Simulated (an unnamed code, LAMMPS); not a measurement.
**Ionic liquid MMIM+ FSI- with water at 450 K (134 atoms) in motion**

How do the atoms of ionic liquid MMIM+ FSI- with water at 450 K (134 atoms) move, and what local order do they keep?

Method: Kohn-Sham DFT, PBEsol, PAW (set soft_2), plane waves, in the unnamed code.

### Step 1. The structure

The cell holds 134 atoms: 25 C, 15 N, 51 H, 10 S, 23 O and 10 F. Its edges and angles: a = 11.759 Å, b = 11.759 Å, c = 11.759 Å, α = 90.0°, β = 90.0°, γ = 90.0°. 5 MMIM+, 5 FSI-, 3 H2O placed at random, at 1.47 g/cm³; overlaps pushed apart, then 10 ps at 700 K with MMFF94 bonds, angles, torsions, charges and radii (Halgren, J. Comput. Chem. 17, 490 (1996)) in harmonic and 12-6 forms; SPC/E water (Berendsen, Grigera and Straatsma, J. Phys. Chem. 91, 6269 (1987)); charges of ions scaled by 0.8. Snapshot after 30 ps at 450 K and fixed volume.

Limits known from the start: The network of contacts between molecules at the start is that of the classical potential that made the cell. The functional has no dispersion term, which matters for the binding between molecules or layers. The density was typed from a rule of thumb and may lie off the real one at this temperature. Sampling is at Γ alone, for a cell whose shortest periodic width is 12 Å.

### Step 2. The classical run that made the cell

A classical potential supplies the starting structure, since it reaches far longer times than DFT.

This step: classical MD, MMFF94 bonds, angles, torsions, charges and radii (Halgren, J. Comput. Chem. 17, 490 (1996)) in harmonic and 12-6 forms; SPC/E water (Berendsen, Grigera and Straatsma, J. Phys. Chem. 91, 6269 (1987)); charges of ions scaled by 0.8 (LAMMPS 22 Jul 2025 - Update 4).

File in.lmp:

```
# ionic liquid MMIM+ FSI- with water
units real
atom_style full
boundary p p p
bond_style harmonic
angle_style harmonic
dihedral_style opls
improper_style harmonic
special_bonds lj 0 0 0.5 coul 0 0 0.75
read_data data.lmp
neigh_modify delay 0 every 1 check yes one 4000
comm_modify cutoff 12.0
timestep 0.5
thermo_style custom step time temp pe press density
thermo_modify norm yes
# push overlapping molecules apart
pair_style soft 2.6
pair_coeff * * 0.0
variable a equal ramp(1,60)
fix ad all adapt 1 pair soft a * * v_a
velocity all create 700 325004 mom yes dist gaussian
fix lim all nve/limit 0.03
fix lan all langevin 700 700 50 325005 zero yes
thermo 1000
run 3000 post no
unfix ad
pair_style lj/cut/coul/long 9.0
pair_modify mix arithmetic tail yes
pair_coeff 1 1 0.0678 3.3680   # C
pair_coeff 2 2 0.0721 3.1460   # N
pair_coeff 3 3 0.0678 3.5860   # C
pair_coeff 4 4 0.0678 3.3270   # C
pair_coeff 5 5 0.0216 2.5400   # H
pair_coeff 6 6 0.0721 3.5530   # N
# [... 24 lines left out ...]
compute msd all msd com yes
thermo 7500
fix md all nvt temp 450 450 100
run 30000 post no
print "== T450: mean square displacement over the hold $(c_msd[4]:%.2f) A^2"
unfix md
uncompute msd
write_dump all custom T450.dump id type xs ys zs modify sort id
```

The run is started by

```
lmp -in in.lmp -log none -nocite
```

Numbers of over 12 decimals in the logs are rounded to 6 here.

What it wrote:

```text
LAMMPS (22 Jul 2025 - Update 4)
Reading data file ...
  orthogonal box = (0 0 0) to (11.75894 11.75894 11.75894)
  134 atoms
  orthogonal box = (0 0 0) to (11.75894 11.75894 11.75894)
  126 bonds
  203 angles
  130 dihedrals
  25 impropers
   Step          Time           Temp          PotEng         Press         Density
         0   0              700            0.65849291    -2294.7983      1.4709986
      1000   500            589.85181      2.19672        20923.74       1.4709986
      2000   1000           682.3547       2.0671353      30967.816      1.4709986
      3000   1500           638.16402      2.0407894      19870.722      1.4709986
PPPM initialization ...
  G vector (1/distance) = 0.30874813
  grid = 8 8 8
  estimated relative force accuracy = 2.0658443e-05
   Step          Time           Temp          PotEng         Press         Density
[... 14 lines left out ...]
      2000   1000           686.62112     -1.6772421      16968.26       1.4709986
   Step          Time           Temp          PotEng         Press         Density
      2000   1000           702.46623     -1.7078225      23538.563      1.4709986
[... 5 lines left out ...]
   Step          Time           Temp          PotEng         Press         Density
[... 4 lines left out ...]
   Step          Time           Temp          PotEng         Press         Density
[... 2 lines left out ...]
     30000   29000          417.64216     -2.0298171      5189.0049      1.4709986
     37500   36500          413.96462     -1.9995494      12451.403      1.4709986
     45000   44000          465.35513     -2.0078639     -6778.264       1.4709986
     47000   46000          451.62157     -2.1139057      2330.3636      1.4709986
== T450: mean square displacement over the hold 12.33 A^2
```

The input also reads data.lmp (atoms, bonds and types; not printed here).

### Step 3. Single point at the start

The forces at the start show how far the geometry lies from a minimum of this functional.

File input.yaml:

```yaml
crystal:
  lattice:
    - [11.75894, 0.0, 0.0]
    - [0.0, 11.75894, 0.0]
    - [0.0, 0.0, 11.75894]
  atoms:
    - { symbol: C, position: [0.21966, 0.7641, 0.93053] }
    - { symbol: "N", position: [0.32254, 0.75953, 0.85885] }
    - { symbol: C, position: [0.32739, 0.71107, 0.75423] }
    - { symbol: C, position: [0.42214, 0.75485, 0.70423] }
    - { symbol: "N", position: [0.46034, 0.84302, 0.76979] }
    - { symbol: C, position: [0.53719, 0.92579, 0.72332] }
    - { symbol: C, position: [0.40254, 0.83769, 0.8672] }
    - { symbol: H, position: [0.20966, 0.83973, 0.98425] }
    - { symbol: H, position: [0.2211, 0.70249, 0.00015] }
    - { symbol: H, position: [0.14466, 0.76134, 0.88208] }
    - { symbol: H, position: [0.26509, 0.64431, 0.73519] }
    - { symbol: H, position: [0.46503, 0.74388, 0.61845] }
    - { symbol: H, position: [0.5275, 0.94974, 0.63093] }
    - { symbol: H, position: [0.62213, 0.90477, 0.74667] }
    - { symbol: H, position: [0.51995, 0.00161, 0.77146] }
    - { symbol: H, position: [0.40956, 0.89214, 0.94648] }
    - { symbol: C, position: [0.56074, 0.16251, 0.35414] }
    - { symbol: "N", position: [0.48565, 0.15671, 0.25331] }
    - { symbol: C, position: [0.52482, 0.14999, 0.13789] }
    - { symbol: C, position: [0.4279, 0.15702, 0.07876] }
    - { symbol: "N", position: [0.33935, 0.13069, 0.15176] }
    - { symbol: C, position: [0.2222, 0.11162, 0.1179] }
    - { symbol: C, position: [0.38001, 0.11562, 0.2565] }
    - { symbol: H, position: [0.63021, 0.09723, 0.34045] }
    - { symbol: H, position: [0.51154, 0.1298, 0.42149] }
    - { symbol: H, position: [0.58985, 0.24946, 0.37066] }
    - { symbol: H, position: [0.61045, 0.16179, 0.12543] }
    - { symbol: H, position: [0.40823, 0.17017, 0.99206] }
    - { symbol: H, position: [0.15926, 0.17255, 0.14422] }
    - { symbol: H, position: [0.18199, 0.03377, 0.15829] }
    - { symbol: H, position: [0.22659, 0.10683, 0.02074] }
    - { symbol: H, position: [0.3273, 0.10629, 0.33648] }
    [... 96 atom lines left out ...]
    - { symbol: O, position: [0.62295, 0.95831, 0.96235] }
    - { symbol: H, position: [0.59515, 0.93036, 0.0377] }
    - { symbol: H, position: [0.67659, 0.90135, 0.92903] }
    - { symbol: O, position: [0.74527, 0.75569, 0.89249] }
    - { symbol: H, position: [0.80748, 0.70231, 0.91512] }
    - { symbol: H, position: [0.67824, 0.7444, 0.9436] }
kpoints:
  mp_grid: { grid: [1, 1, 1] }
hamiltonian:
  xc: pbesol
scf:
  occupations: { method: fixed }
output:
  forces: true
```

The run is started by

```
dft run input.yaml --threads 4 --pin off --max-ram 8192MiB --backend cpu --events-out ev --progress --plain --runs-dir out
```

What it wrote:

```text
Engine: dft, aarch64-unknown-linux-gnu
Pseudopotentials: kind: paw
Pseudopotential: C, paw, valence charge 4, recommended cutoff 420 eV (normal), C.paw
Pseudopotential: N, paw, valence charge 5, recommended cutoff 420 eV (normal), N.paw
Pseudopotential: H, paw, valence charge 1, recommended cutoff 420 eV (normal), H.paw
Pseudopotential: S, paw, valence charge 6, recommended cutoff 420 eV (normal), S.paw
Pseudopotential: O, paw, valence charge 6, recommended cutoff 420 eV (normal), O.paw
Pseudopotential: F, paw, valence charge 7, recommended cutoff 420 eV (normal), F.paw
Functional definition: PBEsol
  exchange = pbesol_x
  correlation = pbesol_c
Crystal: 134 atoms, lattice volume = 1625.940 Å³
Basis set: ecut = 420 eV, 31799 PW (Γ), exchange–correlation on 160×160×160 points (8 copies of the dense FFT grid, shifted against one another)
Bands: 381, of which v1, the nominal top of the filled ones, is band 247 counted from 1 (246 counted from 0)
Symmetry: 1 space group operations
Space group: P1 (ITA 1), of the structure as read, at distance tolerance 1.2e-4 Å
k-points: 1
Non-local potential: C, projectors of the file, l = 0: 2, l = 1: 2, l = 2: 1
Non-local potential: N, projectors of the file, l = 0: 2, l = 1: 2, l = 2: 1
Non-local potential: H, projectors of the file, l = 0: 2, l = 1: 1
Non-local potential: S, projectors of the file, l = 0: 2, l = 1: 2, l = 2: 2
Non-local potential: O, projectors of the file, l = 0: 2, l = 1: 2, l = 2: 1
Non-local potential: F, projectors of the file, l = 0: 2, l = 1: 2, l = 2: 1
PAW form: soft (Blöchl's): semilocal exchange-correlation on the pseudo side does not see the compensation charge
PAW frozen core: C, regenerated for the run's functional, and the local potential with it (the file was generated under x = pbe(κ = 0.804, μ = 0.219515), c = pbe(β = 0.066725))
PAW frozen core: N, regenerated for the run's functional, and the local potential with it (the file was generated under x = pbe(κ = 0.804, μ = 0.219515), c = pbe(β = 0.066725))
PAW frozen core: S, regenerated for the run's functional, and the local potential with it (the file was generated under x = pbe(κ = 0.804, μ = 0.219515), c = pbe(β = 0.066725))
PAW frozen core: O, regenerated for the run's functional, and the local potential with it (the file was generated under x = pbe(κ = 0.804, μ = 0.219515), c = pbe(β = 0.066725))
PAW frozen core: F, regenerated for the run's functional, and the local potential with it (the file was generated under x = pbe(κ = 0.804, μ = 0.219515), c = pbe(β = 0.066725))
PAW one-centre angular grid: C, 110 points (default); XC on 64 Gauss nodes
PAW one-centre angular grid: N, 110 points (default); XC on 64 Gauss nodes
PAW one-centre angular grid: H, 110 points (default); XC on 64 Gauss nodes
PAW one-centre angular grid: S, 110 points (default); XC on 64 Gauss nodes
PAW one-centre angular grid: O, 110 points (default); XC on 64 Gauss nodes
PAW one-centre angular grid: F, 110 points (default); XC on 64 Gauss nodes
Initial density: superposition of atomic densities (neutral atoms: chi_scale 0, normalization atom), corrected by the library's trained network
Initial wavefunctions: pseudopotential atomic-orbital guess
Functional: x = pbesol(κ = 0.804, μ = 0.123457), c = pbesol(β = 0.046)
SCF iter   1: F=—  HF=-42375.825527 eV  |F-HF|=—  |Δ(HF+E_count)|=         —  Δρ=9.25e-3  dr2=1.19e0  ethr=1.77e-3  ⟨swp⟩=5.0  Hψ=1307  notcnv=0  defer=129
preconditioner: auto → Resta (q_TF=auto, 2.237 Å⁻¹)  ε∞=2.6  [insulator: Δε(μ)=3.866 eV  Ē_g=15.899 eV  n_scr=304 (ndim 8)  ℏωp=20.0 eV  f_vac=0.271  ε∞_Penn≈2.6]
SCF iter   2: F=—  HF=-42375.526327 eV  |F-HF|=—  |Δ(HF+E_count)|=   2.99e-1  Δρ=3.26e-3  dr2=1.68e-1  ethr=2.42e-4  ⟨swp⟩=2.0  Hψ=612  notcnv=0  defer=131
SCF iter   3: F=—  HF=-42375.527722 eV  |F-HF|=—  |Δ(HF+E_count)|=   1.39e-3  Δρ=1.55e-3  dr2=4.99e-2  ethr=3.40e-5  ⟨swp⟩=2.0  Hψ=484  notcnv=0  defer=73
automatic band count: iteration 3 solves 322 bands in place of 381: the levels show a gap, and the empty bands left out lie too high to hold charge; the band table lists the bands solved (type scf.n_extra_bands for more)
SCF iter   4: F=—  HF=-42375.529851 eV  |F-HF|=—  |Δ(HF+E_count)|=   2.13e-3  Δρ=7.31e-4  dr2=1.02e-2  ethr=1.01e-5  ⟨swp⟩=3.0  Hψ=477  notcnv=0  defer=73
SCF iter   5: F=—  HF=-42375.529397 eV  |F-HF|=—  |Δ(HF+E_count)|=   4.54e-4  Δρ=2.82e-4  dr2=1.58e-3  ethr=2.07e-6  ⟨swp⟩=2.0  Hψ=485  notcnv=0  defer=73
SCF iter   6: F=—  HF=-42375.529697 eV  |F-HF|=—  |Δ(HF+E_count)|=   2.99e-4  Δρ=1.31e-4  dr2=2.98e-4  ethr=3.19e-7  ⟨swp⟩=2.0  Hψ=476  notcnv=0  defer=73
SCF iter   7: F=—  HF=-42375.529725 eV  |F-HF|=—  |Δ(HF+E_count)|=   2.81e-5  Δρ=5.81e-5  dr2=5.47e-5  ethr=6.04e-8  ⟨swp⟩=3.0  Hψ=485  notcnv=0  defer=71
SCF iter   8: F=—  HF=-42375.529796 eV  |F-HF|=—  |Δ(HF+E_count)|=   7.12e-5  Δρ=1.94e-5  dr2=6.45e-6  ethr=1.11e-8  ⟨swp⟩=2.0  Hψ=544  notcnv=0  defer=71
SCF iter   9: F=—  HF=-42375.529800 eV  |F-HF|=—  |Δ(HF+E_count)|=   3.49e-6  Δρ=9.35e-6  dr2=1.43e-6  ethr=1.31e-9  ⟨swp⟩=2.0  Hψ=566  notcnv=0  defer=71
SCF iter  10: F=—  HF=-42375.529800 eV  |F-HF|=—  |Δ(HF+E_count)|=   7.04e-7  Δρ=3.43e-6  dr2=1.96e-7  ethr=2.89e-10  ⟨swp⟩=2.0  Hψ=487  notcnv=0  defer=71
SCF iter  11: F=-42375.529801 eV  HF=-42375.529801 eV  |F-HF|=4.04e-9  |Δ(HF+E_count)|=   1.13e-7  Δρ=1.56e-6  dr2=4.15e-8  ethr=2.02e-11  ⟨swp⟩=5.0  Hψ=1030  notcnv=0
SCF 1 converged in 11 iterations: F = -42375.529801 eV  dr2 = 4.15e-8
  greatest PAW one-centre occupation: 0.936 electrons in one spin orbital (limit 2), on the F atom at site 115 (counted from 0), in its partial waves of l = 0
SCF converged after 11 iterations
Free energy (F): -42375.529801 eV
Harris-Foulkes:  -42375.529801 eV  (|F-HF|=4.04e-9)
Internal energy: -42375.529801 eV  (E = F + TS)
E sigma→0 (E₀):  -42375.529801 eV
Fermi energy:    0.123781 eV
--- Per-component energies (eV) ---
  E_band       = -4169.325752
  E_kinetic    = 12218.768746
  E_local      = -43907.572515  (includes V_loc(G=0)·N_el)
  E_nonlocal   = 3576.573590
  E_hartree    = 16604.037267
  E_xc         = -5934.790045
  E_vxc        = -7212.774386  (∫ρ·V_xc dr)
  E_paw        = -15554.284926  (= ΣΔE_a)
  E_vpaw       = -2052.408220  (= ΣTr[D̂ρ^β])
  E_aug_tail   = 0.012048  (compensation charges beyond the density's cutoff)
  E_ewald      = -9381.078502
  E_core_change = 2.804536  (= ΣΔE_core)
  E_smearing   = -0.000000  (= −TS)
  E_closure    = -0.000000  (closes the sum)
  Σ components = -42375.529801   (vs F -42375.529801, Δ=0.00e0)
--- Forces (eV/Å), atoms counted from 1 ---
  atom   1  C      1.23395148    -0.36599594     1.79172020
  atom   2  N     -1.79467521     0.87487062     0.91000034
  atom   3  C      0.00381921    -1.45122712     0.01510636
  atom   4  C      0.26031098     0.06585916    -2.50713000
  atom   5  N     -0.18939465    -1.25888898    -0.43895301
  atom   6  C     -0.24677385     1.05201405     0.25379905
  atom   7  C      0.41889774     2.34942303     1.69156999
  atom   8  H      0.68384047     0.70199273    -0.56974204
  atom   9  H      0.13376346    -0.86190224    -0.37894905
  atom  10  H     -1.14707382    -0.34920993    -1.18828395
  atom  11  H      0.45628489     0.23540803    -0.39145126
  atom  12  H     -1.00804074    -0.07979004     1.14831304
  atom  13  H     -0.27230825    -0.91810752     0.83467284
  atom  14  H      1.17599719    -0.39838580    -0.05313510
[...]
atom 133  H     -0.73876904     0.20451159     0.05282882
  atom 134  H      0.81377951    -0.37332711    -0.21425935
  max |Σ_I F_I| component: 7.76e-5 eV/Å
```

Wall time 12 s (4 threads of Arm Neoverse V2, shared host); peak memory 1.9 GiB.

The column dr2 measures how far the density is from self-consistency, as an energy; F and HF (Harris–Foulkes) agree once it is small.

Read from the output:

| Quantity | Value |
| --- | --- |
| free energy | -42375.5298 eV |
| free energy per atom | -316.2353 eV/atom |
| SCF cycles | 11 |
| r.m.s. force component | 1.154 eV/Å |
| longest force | 7.267 eV/Å |
| Fermi energy | 0.1238 eV |

The r.m.s. force component of 1.2 eV/Å sets the starting point.

Neighbours are counted within 1.34 Å (H-C), 1.21 Å (H-O), 1.77 Å (C-C), 1.79 Å (C-N), 1.93 Å (O-S), 2.02 Å (N-S), 1.98 Å (F-S).

Length of the force by element and coordination:

| element | coordination | atoms | mean length of the force (eV/Å) | spread | least | most |
| --- | --- | --- | --- | --- | --- | --- |
| C | all | 25 | 1.95 | 0.785 | 0.454 | 4.32 |
| C | 3 | 15 | 2.19 | 0.777 | 1.20 | 4.32 |
| C | 4 | 10 | 1.60 | 0.653 | 0.454 | 2.43 |
| F | all | 10 | 1.34 | 0.976 | 0.445 | 3.74 |
| H | all | 51 | 1.03 | 0.482 | 0.147 | 2.51 |
| N | all | 15 | 2.08 | 0.964 | 0.413 | 3.59 |
| N | 2 | 5 | 1.93 | 0.849 | 1.00 | 3.23 |
| N | 3 | 10 | 2.15 | 1.01 | 0.413 | 3.59 |
| O | all | 23 | 1.46 | 0.871 | 0.133 | 3.51 |
| O | 1 | 20 | 1.64 | 0.786 | 0.608 | 3.51 |
| O | 2 | 3 | 0.247 | 0.0897 | 0.133 | 0.352 |
| S | all | 10 | 3.98 | 1.67 | 0.511 | 7.27 |

[end of part 1 of 3]

[Logs are printed without paths, hosts, clocks, repeated set-up lines and the standing remarks that a program may print on its own settings, such as how far it seeks lower states.]

[Hosts, paths, dates, database ids (printed as entryN), source tags and the programs' standing remarks are cut or masked in the printed files.]

[The MMFF94 radii named for the starting cell were scaled by 0.96; in molecules described by MMFF94, hydrogen bound to N, O or S took a small fixed 12-6 site in their place.]
